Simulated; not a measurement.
# Direct or indirect: MgTe (P6_3mc)

```cif
data_structure
_symmetry_space_group_name_H-M 'P 1'
_symmetry_Int_Tables_number 1
_cell_length_a 4.5200
_cell_length_b 4.5200
_cell_length_c 7.3300
_cell_angle_alpha 90.000
_cell_angle_beta 90.000
_cell_angle_gamma 120.000
_cell_volume 129.69
loop_
_atom_site_label
_atom_site_type_symbol
_atom_site_fract_x
_atom_site_fract_y
_atom_site_fract_z
_atom_site_occupancy
Te1 Te 0.66667 0.33333 0.88500 1
Te2 Te 0.33333 0.66667 0.38500 1
Mg1 Mg 0.66667 0.33333 0.50000 1
Mg2 Mg 0.33333 0.66667 0.00000 1
```

Method: LDA, independent particles, without spin-orbit coupling, line width 0.1 eV (Gaussian). The band structure gives a fundamental gap of 2.32 eV. The spectrum of vertical transitions near the edge:

```json
{"E (eV)": "1.86", "Im ε, E ∥ xy": "0.00", "Im ε, E ∥ z": "0.00"}
{"E (eV)": "1.98", "Im ε, E ∥ xy": "0.00", "Im ε, E ∥ z": "0.00"}
{"E (eV)": "2.10", "Im ε, E ∥ xy": "0.00", "Im ε, E ∥ z": "0.00"}
{"E (eV)": "2.22", "Im ε, E ∥ xy": "0.00", "Im ε, E ∥ z": "0.03"}
{"E (eV)": "2.34", "Im ε, E ∥ xy": "0.01", "Im ε, E ∥ z": "0.23"}
{"E (eV)": "2.46", "Im ε, E ∥ xy": "0.14", "Im ε, E ∥ z": "0.55"}
{"E (eV)": "2.58", "Im ε, E ∥ xy": "0.43", "Im ε, E ∥ z": "0.76"}
{"E (eV)": "2.70", "Im ε, E ∥ xy": "0.63", "Im ε, E ∥ z": "0.91"}
{"E (eV)": "2.82", "Im ε, E ∥ xy": "0.77", "Im ε, E ∥ z": "1.03"}
{"E (eV)": "2.94", "Im ε, E ∥ xy": "0.89", "Im ε, E ∥ z": "1.14"}
{"E (eV)": "3.06", "Im ε, E ∥ xy": "0.99", "Im ε, E ∥ z": "1.25"}
{"E (eV)": "3.18", "Im ε, E ∥ xy": "1.10", "Im ε, E ∥ z": "1.37"}
{"E (eV)": "3.30", "Im ε, E ∥ xy": "1.25", "Im ε, E ∥ z": "1.50"}
{"E (eV)": "3.42", "Im ε, E ∥ xy": "1.78", "Im ε, E ∥ z": "1.67"}
{"E (eV)": "3.54", "Im ε, E ∥ xy": "2.78", "Im ε, E ∥ z": "2.43"}
{"E (eV)": "3.66", "Im ε, E ∥ xy": "4.64", "Im ε, E ∥ z": "6.47"}
{"E (eV)": "3.78", "Im ε, E ∥ xy": "6.70", "Im ε, E ∥ z": "10.46"}
```

Problem. Is the gap direct or indirect, and about where do vertical transitions set in?

Solution. Direct: the band path has its least direct gap at the fundamental one, 2.32 eV, and the curves rise from there. Lines are broadened by 0.1 eV, which spreads the edge.

Run times and hardware (LDA, MgTe, 4 atoms, k-mesh 6×6×4, cutoff 420 eV), all on 4 threads of Intel Xeon at 2.50GHz (Skylake/Cascade Lake), shared host:

| run | dense mesh | wall time |
| --- | --- | --- |
| SCF and bands | – | 9 s |
| SCF and optical response | 6×6×3 | 72 s |

[Logs are printed without paths, hosts, clocks, repeated set-up lines and the standing remarks that a program may print on its own settings, such as how far it seeks lower states.]
